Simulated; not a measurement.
# Calculated records

### Sc3InB (Pm-3m): relaxing the cell for a phonon run

Symmetry: Pm-3m, No. 221, cubic system. The conventional cell has a = 4.636 Å, b = 4.636 Å, c = 4.636 Å, α = 90.00°, β = 90.00°, γ = 90.00°. Sc has 2 B at 2.32 Å and 4 In at 3.28 Å and 8 Sc at 3.28 Å nearest. Nearest to In lie 12 Sc at 3.28 Å. B has 6 Sc at 2.32 Å nearest. Farther neighbours are not listed.

```xyz
5
Lattice="4.6363 0.0000 0.0000 0.0000 4.6363 0.0000 0.0000 0.0000 4.6363" Properties=species:S:1:pos:R:3 pbc="T T T"
Sc    0.0000    2.3181    2.3181
Sc    2.3181    0.0000    2.3181
Sc    2.3181    2.3181    0.0000
In    0.0000    0.0000    0.0000
B     2.3181    2.3181    2.3181
```

* method: DFT PBEsol, scalar-relativistic, plane waves, PAW; PAW set soft_1
* program: unnamed code
* settings of one run: cutoff 420 eV, 8×8×8 k-mesh, Methfessel-Paxton occupations, smearing width 0.2 eV, PAW set soft 1
* cost: 3 runs, 14 s in all on 4 threads of Arm Neoverse V2, shared host (the runs of this entry)
* notes: The runs are without spin polarisation, although the cell has an odd electron count. The PAW files were made for PBE and serve the other functionals too.
* space group after relaxation (within 0.01 Å): Pm-3m
* lattice constant a: 4.636 Å
* lattice constant b: 4.636 Å
* lattice constant c: 4.636 Å
* volume per atom: 19.9 Å³

The forces vanish by symmetry and the pressure is 0.000 GPa, within the tolerances set. The cell now holds 19.93 Å³/atom. The relaxation keeps the symmetry of its start, so it says nothing on stability against lower symmetry.

[Logs are printed without paths, hosts, clocks, repeated set-up lines and the standing remarks that a program may print on its own settings, such as how far it seeks lower states.]

[Hosts, paths, dates, database ids (printed as entryN), source tags and the programs' standing remarks are cut or masked in the printed files.]
